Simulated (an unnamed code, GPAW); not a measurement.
# CuS (model structure): what the settings do to the optical spectrum

How far do the settings move the optical read-outs of CuS (model structure)? The cell was made here by substitution or stacking, whether or not such a phase is known. The cell is first relaxed with the unnamed code.

Program: GPAW 26.7.0. Level of theory: DFT, LDA, plane-wave PAW (GPAW data sets), scalar-relativistic, RPA, optical limit. Results are calculated unless marked as measured.

## Step 1: The structure

The cell holds 4 atoms: 2 Cu and 2 S. Its edges and angles: a = 3.572 Å, b = 3.572 Å, c = 29.503 Å, α = 90.0°, β = 90.0°, γ = 90.0°. All Se replaced by S in a single layer of CuSe. Vacuum lies along c. The height across the vacuum is the one that the program set for its solve, not the one typed.

## Step 2: Relaxation

The structure was built or cut out here, so it is relaxed before any spectrum is computed.

This step: DFT, LDA, plane-wave PAW, default files, scalar-relativistic, relaxation (unnamed code).

Contents of input.yaml:

```yaml
crystal:
  lattice:
    - [3.57237031, 0.0, 0.0]
    - [0.0, 3.57237031, 0.0]
    - [0.0, 0.0, 19.01288089]
  atoms:
    - { symbol: Cu, position: [0.5, 0.0, 0.5] }
    - { symbol: Cu, position: [0.0, 0.5, 0.5] }
    - { symbol: S, position: [0.0, 0.0, 0.57498802] }
    - { symbol: S, position: [0.5, 0.5, 0.42501198] }
  periodic: [true, true, false]
kpoints:
  mp_grid: { grid: [6, 6, 1] }
scf:
  occupations: { method: fermi_dirac, width: 0.05 }
hamiltonian:
  xc: lda
output:
  forces: true
  stress: true
  write_density: true
  write_potential: true
  elf: true
  volumetric_format: npy
relax:
  f_tol: 0.02
  max_steps: 50
  cell: {}
```

Run with:

```
$ dft run input.yaml --threads 1 --pin off --max-ram 4096MiB --backend cpu --events-out ev --progress --plain --runs-dir out
```

Numbers of over 12 decimals in the logs are rounded to 6 here.

Output:

```text
[...]
F+E_penalty+E_count = -14850.44770346 eV   max|allowed force component| = 9.007e-3 eV/Å   (the final SCF, on the basis selected at the relaxed cell)
  cell:  # Å, volume = 408.1037 Å³
    - [3.719226, 0, 0]
    - [0, 3.719226, 0]
    - [0, 0, 29.502953]
  atoms:
    - { symbol: Cu, position: [0.500000, 0, 0.322220] }
    - { symbol: Cu, position: [0, 0.500000, 0.322220] }
    - { symbol: S, position: [0, 0, 0.365010] }
    - { symbol: S, position: [0.500000, 0.500000, 0.279430] }
[key lines of the parts left out:]
SCF converged after 10 iterations
Free energy (F): -14850.447703 eV
Fermi energy:    -5.916408 eV
P = ½ c Tr σ = 0.0165 N/m
```

It took 74 s on 1 thread of Arm Neoverse V1, shared host; peak memory 0.51 GiB.

With the open boundary the program solves in a cell lengthened to 29.5 Å along the normal; volumes below are of that cell.

Relaxation path:

| step | energy less that of the first step (eV) | largest force component (eV/Å) | volume (Å³) |
| --- | --- | --- | --- |
| 1 | 0.0000 | 0.4713 | 376.51 |
| 2 | -0.0146 | 0.2856 | 377.00 |
| 3 | -0.0256 | 0.0334 | 380.76 |
| 4 | -0.0279 | 0.0189 | 384.22 |
| 5 | -0.0371 | 0.0724 | 399.45 |
| 6 | 0.0164 | 0.2407 | 438.18 |
| 7 | -0.0372 | 0.1401 | 402.19 |
| 8 | -0.0404 | 0.0084 | 408.10 |
| 9* | -0.0431 | 0.0090 | 408.10 |

Relaxation steps marked * repeat the geometry before them on a plane-wave basis chosen anew for their cell, so energy and pressure can jump there. Relaxation step 6 was tried and not accepted.

The run keeps the 16 symmetry operations that it works with, so distortions that break them were not tested.

| cell as run | before | after | change |
| --- | --- | --- | --- |
| a (Å) | 3.572 | 3.719 | +4.1 % |
| b (Å) | 3.572 | 3.719 | +4.1 % |

The atoms that moved most (Å, along periodic axes as changes of fractional coordinates times the final cell, across vacuum about the mean position):

| atom | dx | dy | dz | length |
| --- | --- | --- | --- | --- |
| S3 | 0.000 | 0.000 | -0.163 | 0.163 |
| S4 | 0.000 | 0.000 | 0.163 | 0.163 |

The relaxed structure:

```
Cu S
1.0
     3.71923    0.00000    0.00000
     0.00000    3.71923    0.00000
     0.00000    0.00000   29.50295
Cu S
2 2
Direct
  0.50000 0.00000 0.32222
  0.00000 0.50000 0.32222
  0.00000 0.00000 0.36501
  0.50000 0.50000 0.27943
```

The relaxation ends with a largest force component of 0.0090 eV/Å.

## Step 3: Ground state

The self-consistent density comes first; it also tells whether there is a gap, which decides the occupations and the need for a Drude term.

This step: DFT, LDA, plane-wave PAW (GPAW data sets), scalar-relativistic, ground state (GPAW 26.7.0).

The cell differs from the one that the last finished run ended in (c 29.503 → 19.013 Å).

Contents of gs.py:

```python
from ase import Atoms
from ase.dft.bandgap import bandgap
from gpaw import GPAW, PW, FermiDirac

atoms = Atoms(['Cu', 'Cu', 'S', 'S'],
              cell=[[3.719225750400, 0.000000000000, 0.000000000000],
                    [0.000000000000, 3.719225750400, 0.000000000000],
                    [0.000000000000, 0.000000000000, 19.012880890000]],
              scaled_positions=[[0.500000000000, 0.000000000000, 0.500000000000],
                                [1.000000000000, 0.500000000000, 0.500000000000],
                                [0.000000000000, 1.000000000000, 0.566399084000],
                                [0.500000000000, 0.500000000000, 0.433600916000]],
              pbc=[True, True, False])
atoms.calc = GPAW(mode=PW(450), xc='LDA', kpts={'size': (6, 6, 1), 'gamma': True},
                  occupations=FermiDirac(0.05), maxiter=150, txt='gs.txt')
print('energy (eV)', atoms.get_potential_energy())
print('Fermi level (eV)', atoms.calc.get_fermi_level())
print('valence electrons', atoms.calc.get_number_of_electrons())
print('gap (eV)', bandgap(atoms.calc, output=None)[0])
print('direct gap (eV)', bandgap(atoms.calc, direct=True, output=None)[0])
atoms.calc.write('gs.gpw')
```

Run with:

```
$ OMP_NUM_THREADS=1 python gs.py
```

Output:

```text
__  _  _
 | _ |_)|_||  |
 |__||  | ||/\| - 26.7.0

Versions:
  Python: 3.12.14
  ASE:    3.29.0
  Numpy:  2.5.5
  Scipy:  1.18.1
  Libxc:  7.0.0

Input parameters:
  mode=PW(ecut=450.000000),
  kpts=MonkhorstPack(size=(6, 6, 1), gamma=True),
  maxiter=150,
  occupations=Occupations(name='fermi-dirac', width=0.05, fixmagmom=False),
  xc=XC(name='LDA')

Diagonalizing LCAO Hamiltonian
Converting LCAO to pw mode
[...]
|        ... |               |           |
|          7 |        -7.042 |     2.000 |
|          8 |        -7.042 |     2.000 |
[...]
|         22 |         2.699 |     0.000 |
|        ... |               |           |
|         24 |         3.605 |     0.000 |

No gap
No difference between direct/indirect transitions
vacuum-level: 2.836  # V

--- standard output ---
energy (eV) -18.491488
Fermi level (eV) -3.091524
valence electrons 34.0
gap (eV) 0.0
direct gap (eV) 0.0
[key lines of the parts left out:]
Converged in 11 steps
Free energy:     -18.509403
dipole moment: (-3.738441, 3.738440, 0.000015)  # |e|*Ang
```

Numbers from this step:

| Item | Value |
| --- | --- |
| energy | -18.49 eV |
| Fermi energy | -3.092 eV |
| electrons | 34 |

There are states at the Fermi level within the smearing, so the occupations stay smeared and the carriers get a Drude term.

## Step 4: Bands for the response

At the fixed density, many empty bands are solved on the mesh of the response, since the spectrum sums over them.

This step: DFT, LDA, plane-wave PAW (GPAW data sets), scalar-relativistic, bands at fixed density (GPAW 26.7.0).

Contents of nscf.py:

```python
from ase.dft.bandgap import bandgap
from gpaw import GPAW, FermiDirac

calc = GPAW('gs.gpw').fixed_density(kpts={'size': (24, 24, 1), 'gamma': True}, nbands=68, convergence={'bands': 62},
                                    occupations=FermiDirac(0.05), txt='nscf.txt')
print('gap (eV)', bandgap(calc, output=None)[0])
print('direct gap (eV)', bandgap(calc, direct=True, output=None)[0])
print('top band over the Fermi level (eV)', min(calc.get_eigenvalues(kpt=k)[61] for k in range(len(calc.get_ibz_k_points()))) - calc.get_fermi_level())
calc.write('full.gpw', mode='all')
```

Run with:

```
$ OMP_NUM_THREADS=1 python nscf.py
```

Output:

```text
Diagonalizing LCAO Hamiltonian
Converting LCAO to pw mode
convergence criteria:
- Maximum integral of absolute [eigenst]ate change: 4e-08 eV^2 / valence electron
maximum number of iterations: 150

SCF iterations
|iter     |      energy | eigst |  dens |
|iter:   1||             | +3.46 |       |
|iter:   2||             | +2.20 |       |
|iter:   3||             | +1.34 |       |
[...]
|iter:  19||             | -6.72 |       |
|iter:  20||             | -7.14 |       |
|iter:  21||             | -7.42c|       |
SCF steps: 21
  __  _  _
 | _ |_)|_||  |
 |__||  | ||/\| - 26.7.0

Versions:
  Python: 3.12.14
  ASE:    3.29.0
  Numpy:  2.5.5
  Scipy:  1.18.1
  Libxc:  7.0.0

Input parameters:
  mode=PW(ecut=450.000000),
  convergence={'bands': 62},
  gpts=array([20, 20, 96]),
  kpts=MonkhorstPack(size=(24, 24, 1), gamma=True),
  maxiter=150,
  nbands=68,
  occupations=Occupations(name='fermi-dirac', width=0.05, fixmagmom=False),
  parallel={},
  xc=XC(name='LDA')

--- standard output ---
gap (eV) 0.0
direct gap (eV) 0.0
top band over the Fermi level (eV) 18.758750
```

## Step 5: Dielectric function, RPA

Local fields let the induced charge screen the field inside the cell, which as a rule lowers ε, most along directions where the density is uneven.

This step: DFT, LDA, plane-wave PAW (GPAW data sets), scalar-relativistic, RPA, optical limit (GPAW 26.7.0).

Contents of df.py:

```python
from gpaw.response.df import DielectricFunction

df = DielectricFunction('full.gpw', frequencies={'type': 'nonlinear', 'domega0': 0.03, 'omega2': 8},
                        ecut=80,
                        eta=0.1,
                        nbands=62,
                        truncation='2D',
                        rate=0.05,
                        txt='df.txt')
for direction in ['x', 'z']:
    df.get_polarizability(xc='RPA', direction=direction, filename=f'df_{direction}.csv')
```

Run with:

```
$ OMP_NUM_THREADS=1 python df.py
```

Output:

```text
Using integrator: PointIntegrator
NonLinearFrequencyDescriptor(from 0.000 to 34.796 eV, 415 points)
Nonperiodic BCs:  [False False  True]
Using integrator: PointIntegrator
NonLinearFrequencyDescriptor(from 0.000 to 34.796 eV, 415 points)
Nonperiodic BCs:  [False False  True]
Using integrator: PointIntegrator

Calculating chi0 body with:
    Ground state adapter containing:
    Number of spins: 1
    Number of kpoints: 576
    Number of irreducible kpoints: 91
    Number of completely occupied states: 14
    Number of partially occupied states: 18

[...]
Integral kind: spectral function wings

Calculating drude chi0 with:
    Number of frequency points:415
    Plasma frequency decay rate: 0.05 eV

    Ground state adapter containing:
    Number of spins: 1
    Number of kpoints: 576
    Number of irreducible kpoints: 91
    Number of completely occupied states: 14
    Number of partially occupied states: 18

Symmetries of q_c:
    Direct symmetries (Uq -> q): 8
    Indirect symmetries (TUq -> q): 8
In total 16 allowed symmetries.

91 groups of equivalent kpoints. 84.201389% reduction.

Integral kind: intraband
Plasma frequency:
[[2.56-0.j 0.  +0.j 0.  -0.j]
 [0.  +0.j 2.56-0.j 0.  +0.j]
 [0.  -0.j 0.  +0.j 0.01-0.j]]
```

Read-outs, printed or worked out from the files:

- strongest absorbance peak: 6.720 eV
- peak absorbance: 12.25 %

The absorbance of the free sheet, E ∥ x has structure finer than the step of the table below, so its rows give means over 1 eV, whole bins alone (the curve runs from 0.305 to 18.7 eV). Peaks (eV: height): 2.8: 3.22, 6.7: 12.2, 9.4: 12.1.

Table of absorbance of the free sheet, E ∥ x by photon energy; means over each step:

| photon energy (eV) | absorbance of the free sheet, E ∥ x (%) |
| --- | --- |
| 1 | 1.22 |
| 2 | 0.874 |
| 3 | 2.37 |
| 4 | 1.32 |
| 5 | 3.98 |
| 6 | 7.58 |
| 7 | 9.95 |
| 8 | 6.91 |
| 9 | 10.1 |
| 10 | 10.6 |
| 11 | 5.77 |
| 12 | 4.92 |
| 13 | 4.22 |
| 14 | 3.76 |
| 15 | 3.91 |
| 16 | 3.49 |
| 17 | 3.37 |
| 18 | 2.94 |

## Step 6: Broadening, 0.02 eV

Only the lines' width or shape changes, not the transitions.

Changes to df.py since step 5:

```diff
@@ -4,3 +4,3 @@
                         ecut=80,
-                        eta=0.1,
+                        eta=0.02,
                         nbands=62,
@@ -9,3 +9,3 @@
                         txt='df.txt')
-for direction in ['x', 'z']:
+for direction in ['x']:
     df.get_polarizability(xc='RPA', direction=direction, filename=f'df_{direction}.csv')
```

Run with:

```
$ OMP_NUM_THREADS=1 python df.py
```

Output:

```text
Using integrator: PointIntegrator
NonLinearFrequencyDescriptor(from 0.000 to 34.796 eV, 415 points)
Nonperiodic BCs:  [False False  True]
Using integrator: PointIntegrator
NonLinearFrequencyDescriptor(from 0.000 to 34.796 eV, 415 points)
Nonperiodic BCs:  [False False  True]
Using integrator: PointIntegrator

Calculating chi0 body with:
    Ground state adapter containing:
    Number of spins: 1
    Number of kpoints: 576
    Number of irreducible kpoints: 91
    Number of completely occupied states: 14
    Number of partially occupied states: 18

[...]
Integral kind: spectral function wings

Calculating drude chi0 with:
    Number of frequency points:415
    Plasma frequency decay rate: 0.05 eV

    Ground state adapter containing:
    Number of spins: 1
    Number of kpoints: 576
    Number of irreducible kpoints: 91
    Number of completely occupied states: 14
    Number of partially occupied states: 18

Symmetries of q_c:
    Direct symmetries (Uq -> q): 8
    Indirect symmetries (TUq -> q): 8
In total 16 allowed symmetries.

91 groups of equivalent kpoints. 84.201389% reduction.

Integral kind: intraband
Plasma frequency:
[[2.56-0.j 0.  +0.j 0.  -0.j]
 [0.  +0.j 2.56-0.j 0.  +0.j]
 [0.  -0.j 0.  +0.j 0.01-0.j]]
```

The sum runs over mesh points 0.07 Å⁻¹ apart with no interpolation, so peaks are partly noise of the mesh, and the Drude plasma energy, a sum over the Fermi surface, isn't converged.

The absorbance of the free sheet has structure finer than the step of the table below, so its rows give means over 0.5 eV, whole bins alone (the curve runs from 0.305 to 18.7 eV). Peaks (eV: height): base run 2.78: 3.22, 6.71: 12.2, 9.42: 12.1; broadening, 0.02 eV 5.32: 6.62, 5.47: 6.29, 5.87: 8.98, 6.71: 14.7, 9.42: 13.4, 9.96: 13.1, 11.71: 6.42.

The runs together. The absorbance of the free sheet by photon energy; means over each step:

| photon energy (eV) | base run (%) | broadening, 0.02 eV (%) |
| --- | --- | --- |
| 1.0 | 0.940 | 0.795 |
| 1.5 | 0.444 | 0.358 |
| 2.0 | 0.685 | 0.554 |
| 2.5 | 2.14 | 2.32 |
| 3.0 | 2.75 | 3.03 |
| 3.5 | 1.08 | 0.837 |
| 4.0 | 1.15 | 0.897 |
| 4.5 | 2.26 | 2.10 |
| 5.0 | 4.23 | 4.40 |
| 5.5 | 5.54 | 5.55 |
| 6.0 | 7.37 | 7.38 |
| 6.5 | 10.7 | 11.5 |
| 7.0 | 10.2 | 10.5 |
| 7.5 | 7.33 | 7.13 |
| 8.0 | 6.52 | 6.13 |
| 8.5 | 8.31 | 8.39 |
| 9.0 | 9.88 | 9.91 |
| 9.5 | 11.8 | 12.4 |
| 10.0 | 11.2 | 11.8 |
| 10.5 | 7.67 | 7.45 |
| 11.0 | 5.71 | 5.50 |
| 11.5 | 4.80 | 4.55 |
| 12.0 | 5.01 | 4.98 |
| 12.5 | 4.42 | 4.31 |
| 13.0 | 4.31 | 4.31 |
| 13.5 | 3.93 | 3.83 |
| 14.0 | 3.74 | 3.67 |
| 14.5 | 3.72 | 3.63 |
| 15.0 | 3.98 | 4.02 |
| 15.5 | 3.85 | 3.89 |
| 16.0 | 3.38 | 3.28 |
| 16.5 | 3.43 | 3.42 |
| 17.0 | 3.41 | 3.43 |
| 17.5 | 3.09 | 3.05 |
| 18.0 | 2.84 | 2.74 |

[end of part 1 of 2]

[Machine, clock and banner lines and Python warnings are left out of the logs.]

[Logs are printed without paths, hosts, clocks, repeated set-up lines and the standing remarks that a program may print on its own settings, such as how far it seeks lower states.]

[Hosts, paths, dates, database ids (printed as entryN), source tags and the programs' standing remarks are cut or masked in the printed files.]
